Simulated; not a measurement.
# The substitutional impurity Zr_B in BP (F-43m) at charge +1, part 2 of 2

Aim: the structure, spin and electronic states of Zr_B in BP (F-43m) with charge +1. The model is a cell of 54 host atoms with 1 B taken out and 1 Zr put in.

Plane-wave PAW DFT, r2SCAN; relaxation and single points of a defect supercell at fixed charge in a uniform background.

So far: The starting structure; Relaxing the atoms, r2SCAN.

## Step 3: Levels and charges at this geometry

Level of this step: plane-wave PAW DFT, r2SCAN; single point of a charged defect supercell on the structure relaxed with r2SCAN; PAW set soft_1.

This run also reports how far each state near the gap is spread.

File qp1.point/input.yaml:

```yaml
crystal:
  checkpoint: "../qp1.relax.run"
  host: checkpoint
total_charge: 1
basis:
  ecutwfc: 500
  xc_grid: 2
hamiltonian:
  xc: r2scan
  pseudopotentials: { kind: paw, paw: { folder: soft_1 } }
kpoints:
  mp_grid: { grid: [2, 2, 2], shift: [0.5, 0.5, 0.5] }
scf:
  occupations: { method: fixed }
  max_iter: 80
output:
  forces: true
  eigenvalues: true
  charged_corrections:
    epsilon: 9.31
    static_epsilon: 9.42
    defect_position: [0.666667, 0.333333, 0.666667]
  eigenstates: { localisation: true }
  populations: true
  band_densities: [{ bands: [v1, v1] }, { bands: [c1, c1] }]
  write_density: true
  write_potential: true
  volumetric_format: npy
  elf: true
checkpoint:
  read: "../qp1.relax.run"
  write: "../qp1.point.run"
  compress: false
  write_wavefunctions: false
  write_every: 100000
```

Started as:

```
$ dft run input.yaml --threads 4 --pin off --max-ram 7536MiB --backend cpu --events-out ev --progress --plain --runs-dir out
```

Numbers of over 12 decimals in the logs are rounded to 6 here.

The log of the run:

```text
[...]
crystal.checkpoint: the structure is that of <dir>, a `relax` run, at its step 17: its result, under r2scan at a charge of 1 e; 54 atoms read, 0 with a starting moment; crystal.structure_sha256 for this input is
[...]
Crystal: 54 atoms, lattice volume = 630.129 Å³
Basis set: ecut = 500 eV, 16049 PW (Γ), exchange–correlation on 144×144×144 points (8 copies of the dense FFT grid, shifted against one another)
Bands: 166, of which v1, the nominal top of the filled ones, is band 112 counted from 1 (111 counted from 0)
Symmetry: 1 space group operations
[...]
k-points: 4 of 8 (time reversal used)
[...]
SCF iter   1: F=—  HF=-28794.637763 eV  |F-HF|=—  |Δ(HF+E_count)|=         —  Δρ=2.36e-6  dr2=2.85e-8  dr2_τ=5.74e-10  ethr=4.02e-11  ⟨swp⟩=3.0  Hψ=1553  notcnv=0
[...]
SCF iter   2: F=-28794.637763 eV  HF=-28794.637763 eV  |F-HF|=6.92e-9  |Δ(HF+E_count)|=   1.11e-8  Δρ=1.51e-6  dr2=1.20e-8  dr2_τ=2.36e-10  ethr=1.27e-11  ⟨swp⟩=8.5  Hψ=3141  notcnv=0
SCF 1 converged in 2 iterations: F = -28794.637763 eV  dr2 = 1.20e-8
[...]
SCF converged after 2 iterations
Free energy (F): -28794.637763 eV
[...]
Internal energy: -28794.637763 eV  (E = F + TS)
E sigma→0 (E₀):  -28794.637763 eV
Fermi energy:    9.598687 eV
[...]
--- Forces (eV/Å), atoms counted from 1 ---
  atom   1  B     -0.00102546     0.00140223     0.00060649
  atom   2  P      0.00808777     0.00077967    -0.00623883
  [... 6 atoms left out ...]
  atom   9  B     -0.01433293     0.00900247     0.00766156
  [... 12 atoms left out ...]
  atom  22  P      0.00965686     0.01544304     0.01646080
  [... 1 atom left out ...]
  atom  24  P     -0.00617141    -0.00497588    -0.00716440
  atom  25  B      0.00302457     0.00097763     0.00207228
  [... 2 atoms left out ...]
  atom  28  P     -0.00073565     0.01194784    -0.00577579
  [... 8 atoms left out ...]
  atom  37  B      0.00378612     0.00112763    -0.00188175
  [... 2 atoms left out ...]
  atom  40  P      0.01143451    -0.00031569    -0.00825543
  [... 2 atoms left out ...]
  atom  43  B      0.00574604     0.00620904     0.00811840
  [... 3 atoms left out ...]
  atom  47  Zr     0.00568055     0.00399781    -0.01565319
  [... 3 atoms left out ...]
  atom  51  B      0.00614910    -0.00839320     0.00760749
  [... 3 atoms left out ...]
  max |Σ_I F_I| component: 2.36e-3 eV/Å
--- Charged-cell corrections in eV (Makov–Payne, q = +1.000 e, ε = 9.310 of the electrons, 9.420 with the ions) ---
[...]
E_corr1          = +0.260537  (monopole, q²α_M/2εL)
  F Makov-Payne    = n/a  (the rows are of the electrons' constant alone; dft place-levels tells what screens the charge)
[...]
--- Band table (eV) ---
[...]
[... further k-points left out ...]
--- Löwdin populations: 54 sites ---
  site symbol       q [e]
     0      B      3.6277
     1      P      4.2487
  [... 6 atoms left out ...]
     8      B      3.6329
  [... 12 atoms left out ...]
    21      P      4.4641
  [... 1 atom left out ...]
    23      P      4.6090
    24      B      3.6211
  [... 2 atoms left out ...]
    27      P      4.4688
  [... 8 atoms left out ...]
    36      B      3.6211
  [... 2 atoms left out ...]
    39      P      4.4687
  [... 2 atoms left out ...]
    42      B      3.6220
  [... 3 atoms left out ...]
    46     Zr     11.4521
  [... 3 atoms left out ...]
    50      B      3.6328
  [... 3 atoms left out ...]
  spilling = 0.008196 (of n_electrons = 224.000000)
--- Band densities, each state counted as filled ---
  window                                       electrons  max residual (eV)  cut levels
  bands: [v1, v1]                               2.000000             2.8e-9           0
  bands: [c1, c1]                               2.000000             2.1e-5           0
```

The job ended after 29 s (4 threads of Arm Neoverse V1, shared host; peak memory 2.7 GiB; 1.9 min of CPU time).

States next to the filling edge at the first k-point, on the run's own zero (eigenstates.tsv). The participation number counts the atoms that a state is spread over, of 54; bands count from 0.

```
spin  band  energy (eV)  occupation  participation  largest share on  share
both   106        8.312        2.00           43.8               P42   0.04
both   107        8.636        2.00           37.1               P24   0.07
both   108        8.808        2.00           32.3              Zr47   0.08
both   109        9.079        2.00           16.9               P22   0.15
both   110        9.519        2.00           41.1              Zr47   0.06
both   111        9.599        2.00           31.9              Zr47   0.11
both   112       11.243        0.00           21.1              Zr47   0.18
both   113       11.287        0.00           19.5              Zr47   0.18
both   114       11.399        0.00           27.4              Zr47   0.12
both   115       11.532        0.00           51.9              Zr47   0.03
both   116       11.644        0.00           39.9              Zr47   0.08
```

Under r2SCAN at the first k-point of a 2×2×2 shifted mesh, the highest filled state is spread over 32 of 54 atoms, and the lowest empty one, 1.64 eV above it, is spread over 21 of 54 atoms.

Valence electrons by atom (Löwdin), nearest atoms first, with the excess over far atoms of the same element, which can also hold differences between inequivalent host sites (the log counts sites from 0):

```
atom  distance from the centre (Å)  electrons  excess
Zr47                          0.92     11.452       -
 P24                          1.82      4.609   0.345
 P28                          2.39      4.469   0.205
 P40                          2.39      4.469   0.205
 P22                          2.41      4.464   0.200
 B43                          3.16      3.622  -0.004
 B37                          3.16      3.621  -0.004
 B25                          3.16      3.621  -0.004
```

Smooth density of the highest filled band in the ac plane at fractional y = 0.333, through the centre, with atoms of B and Zr within 0.45 Å of it.

Values in units of 1e-2 Å⁻³, 13 rows by 16 columns, each cell a mean:
```
0.3 0.4 0.3 0.1 0.2 0.4 1.1 0.8 0.3 0.4 0.7 0.4 0.5 0.3 0.1 0.2
0.1 0.1 0.2 0.2 0.1 0.1 0.3 0.7 0.6 0.3 0.4 0.2 0.1 0.2 0.1 0.1
0.1 0.1 0.1 0.1 0.1 0.1 0.0 0.1 0.2 0.2 0.2 0.1 0.0 0.1 0.2 0.1
0.9 0.9 0.2 0.6 0.9 0.8 0.5 0.2 0.3 0.3 0.2 0.2 0.3 0.2 0.6 1.0
1.2 3.2 1.8 1.1 2.7 1.3 1.2 0.6 1.3 2.2 1.6 1.3 3.1 2.2 0.7 1.5
0.4 0.7 2.0 1.0 1.5 0.9 0.3 0.6 1.4 3.9 4.3 4.4 6.1 5.9 2.7 0.5
0.4 0.2 0.2 0.4 0.4 0.3 0.1 0.3 0.3 0.9 1.0 3.2 5.5 1.6 1.3 0.2
0.3 0.1 0.0 0.0 0.1 0.1 0.0 0.1 0.2 0.2 0.1 0.2 0.9 0.5 0.1 0.2
0.5 0.4 0.2 0.1 0.2 0.2 0.4 0.2 0.2 0.5 0.5 0.4 0.3 0.2 0.1 0.3
0.6 1.3 1.2 0.5 0.2 0.2 0.4 0.5 0.4 0.6 0.6 0.5 0.6 0.5 0.2 0.2
0.1 0.3 0.6 0.4 0.2 0.1 0.1 0.2 0.2 0.2 0.3 0.2 0.1 0.2 0.1 0.1
0.1 0.0 0.1 0.1 0.3 0.2 0.0 0.0 0.1 0.1 0.1 0.1 0.0 0.0 0.2 0.3
0.3 0.1 0.0 0.1 0.5 0.5 0.3 0.1 0.1 0.3 0.4 0.4 0.2 0.0 0.2 0.4
```
Columns run along a (9.6 Å), rows up along c (9.6 Å). Atoms in or near the plane, at fractional coordinates: B at (0.00, 0.00), B at (0.01, 0.33), B at (0.01, 0.67), B at (0.34, 0.00), B at (0.33, 0.33), B at (0.32, 0.67), B at (0.67, 0.99), B at (0.66, 0.33), Zr at (0.71, 0.55).

Smooth density of the lowest empty band in the ac plane at fractional y = 0.333, through the centre, with atoms of B and Zr within 0.45 Å of it.

Ten steps, logarithmic in the rise over the least value, from '_' (0.000 Å⁻³) to '@' (0.090 Å⁻³), each cell a mean:
```
::----::..__....::..::----::....____..::::....__......
..::::::::::........__..........______........::......
....::::::--::..__________..::....________..::----::..
......::::--::..______....::----::..______..::----::::
::::::::::::::......__..::------::............::::::::
----::::::::::::----::..::--====::....::::..__....::--
====--::::::::::--====::::--====--::::------..__..::--
--==----::::------++++--::==++++++====++++==--::..::--
--====--::::::----==++==--==++********##****++==::..--
----====--::::----==++==--==++****####%%%%##++++==::..
..::--====--::::::--------==++++++##%%##%%@@##++==--..
..::::------::::::::::::::--======++##%%%%@@%%**==--::
::::::::::::::::::::::::::::------==**####%%%%**==----
----::::......::------::..::::::--==++++++++****++====
====::....__..::--====--......::--==++++==----========
====--::..____..::--==--..__....::--==++==::....--====
==------::::......::----......::..::--====--::::::--==
==--::------::......::::..::::----::--====--======----
::::::::----::..____......::------::::------======----
........::--::..______....::------::..::::::------::::
::..____........__........::::--::............::::::::
==--..______....::::::::....::::::..::::........::--==
++==--..____....::====--::....::::::----::..__..::--==
====--::____..::::--====--::........::--::..____..::::
```
Columns run along a (9.6 Å), rows up along c (9.6 Å). Atoms in or near the plane, at fractional coordinates: B at (0.00, 0.00), B at (0.01, 0.33), B at (0.01, 0.67), B at (0.34, 0.00), B at (0.33, 0.33), B at (0.32, 0.67), B at (0.67, 0.99), B at (0.66, 0.33), Zr at (0.71, 0.55).

ELF in the ac plane at fractional y = 0.333, through the centre, with atoms of B and Zr within 0.45 Å of it. It is the smooth field of the valence electrons, not physical close to the nuclei.

Ten even steps from '_' (0.02) to '@' (0.91), each cell a mean:
```
..--%%@@%%##@@@@++__::%%@@####%%%%==__--%%@@%%##@@@@**
**++%%@@@@**##@@@@**==%%@@@@####@@@@**==%%@@@@**##@@@@
**==++##%%**++##%%##++**%%@@**==##@@%%++++%%%%**++##%%
++::..--++########++--::++##%%####%%##==::--++####%%##
**::____::**@@@@%%++::__..++%%@@@@@@%%==..__::**%%@@@@
##==..__..==##@@%%##--____..++%%@@@@%%++..____--##%%@@
--====::::==++==--====--......--==++==--..__..::++++--
__--####++**##==____==**++==--....--==::__::==++**++..
::--%%@@%%##@@@@++..==%%%%##**--::**%%##==::**####%%**
##++##@@@@**##@@%%++++%%%%%%##**==########++++%%%%%%%%
##++++##%%**++##%%**==**##****##++++****####==**##**##
++==::::++####%%##++::::==++**##**--==##%%##--==####**
**==..__::**@@@@%%**::__..==**%%##++::--****::::++%%%%
##++::____--##@@@@##--____::++##%%##==::........++##%%
==++--....--++++======--....--++++====++--::::--++++==
__::**++==++##++..__--##**==++**==____==##**++**##**..
..::##@@####@@@@++..--%%@@####%%%%==..--%%@@####%%%%**
**++%%@@@@####@@@@**==%%@@@@**##@@@@**++%%@@%%**##@@%%
**++**%%%%**==##%%##++++%%%%**++##%%##++++##%%**++##%%
++--::==**########**--::--**########++--::--++##%%%%##
**::____::++%%@@@@**::____--**@@@@%%++::____::**@@@@@@
##--..____--##@@@@%%==..__..==%%@@@@##--____..--##%%%%
--====::::--++++++++++--....--++++++++==--::::==++==--
__==####++**##++..__--**++==++**==____--##**++**##++__
```
Columns run along a (9.6 Å), rows up along c (9.6 Å). Atoms in or near the plane, at fractional coordinates: B at (0.00, 0.00), B at (0.01, 0.33), B at (0.01, 0.67), B at (0.34, 0.00), B at (0.33, 0.33), B at (0.32, 0.67), B at (0.67, 0.99), B at (0.66, 0.33), Zr at (0.71, 0.55).

From the caveats of place-levels on the r2SCAN run of this state at a 2×2×2 shifted mesh, each cut to its opening words:

- charge +1: it parts from the run at its places by a charge that spreads by about 2.4 Å along one vector (1.4 Å or more is wide), by its potential at epsilon 9.31, taken [...]

## Step 4: Summary of results

- charge: +1
- total moment: none, the run has no spin polarisation
- energy gained in the first finished relaxation of this state as set up: 12.89 eV, from the randomly displaced start
- largest displacement from the ideal sites: 0.92 Å
- neighbours of Zr47: P 2.31, P 2.31, P 2.31, B 2.58, B 2.58, B 2.58 Å
- move of Zr47 off its site: 0.92 Å
- highest filled state at the first k-point: spread over 32 of 54 atoms
- lowest empty state at the first k-point: 1.64 eV above it, spread over 21 of 54 atoms

At charge +1 the cell relaxes by 12.89 eV from its start (a figure that depends in part on that start) in its first finished relaxation; after the last one (r2SCAN) atoms stand up to 0.92 Å from the ideal sites; at the first k-point the highest filled state is spread over 32 of 54 atoms and the lowest empty one lies 1.64 eV above it. place-levels (r2SCAN) holds charge +1 at 0 μB, and puts (+1/0) at 1.37 eV above the valence top, with a gap of 1.41 eV. The energy fell by 12.890 eV from the randomly displaced start; against the sites as typed, Zr47 ends farthest off, by 0.92 Å, once the mean shift is taken out. Zr47 ends 0.92 Å from where it was put, so the defect's name tells the start alone. Against a neutral run at the same places, place-levels reads the difference in charge as wide (2.38 Å where it is widest against the cell, wide from 1.36 Å); the carrier so read can be that of either run. Limits: r2SCAN makes the gap too small and tends to spread out bound carriers.

[Logs are printed without paths, hosts, clocks, repeated set-up lines and the standing remarks that a program may print on its own settings, such as how far it seeks lower states.]

[Hosts, paths, dates, database ids (printed as entryN), source tags and the programs' standing remarks are cut or masked in the printed files.]

[A defect's name tells the site on which it was built; relaxed atoms can leave that site.]

[For some hosts the program warned that the k-mesh of the response run may be too coarse for force constants and the static dielectric constant; such warnings are not shown here.]
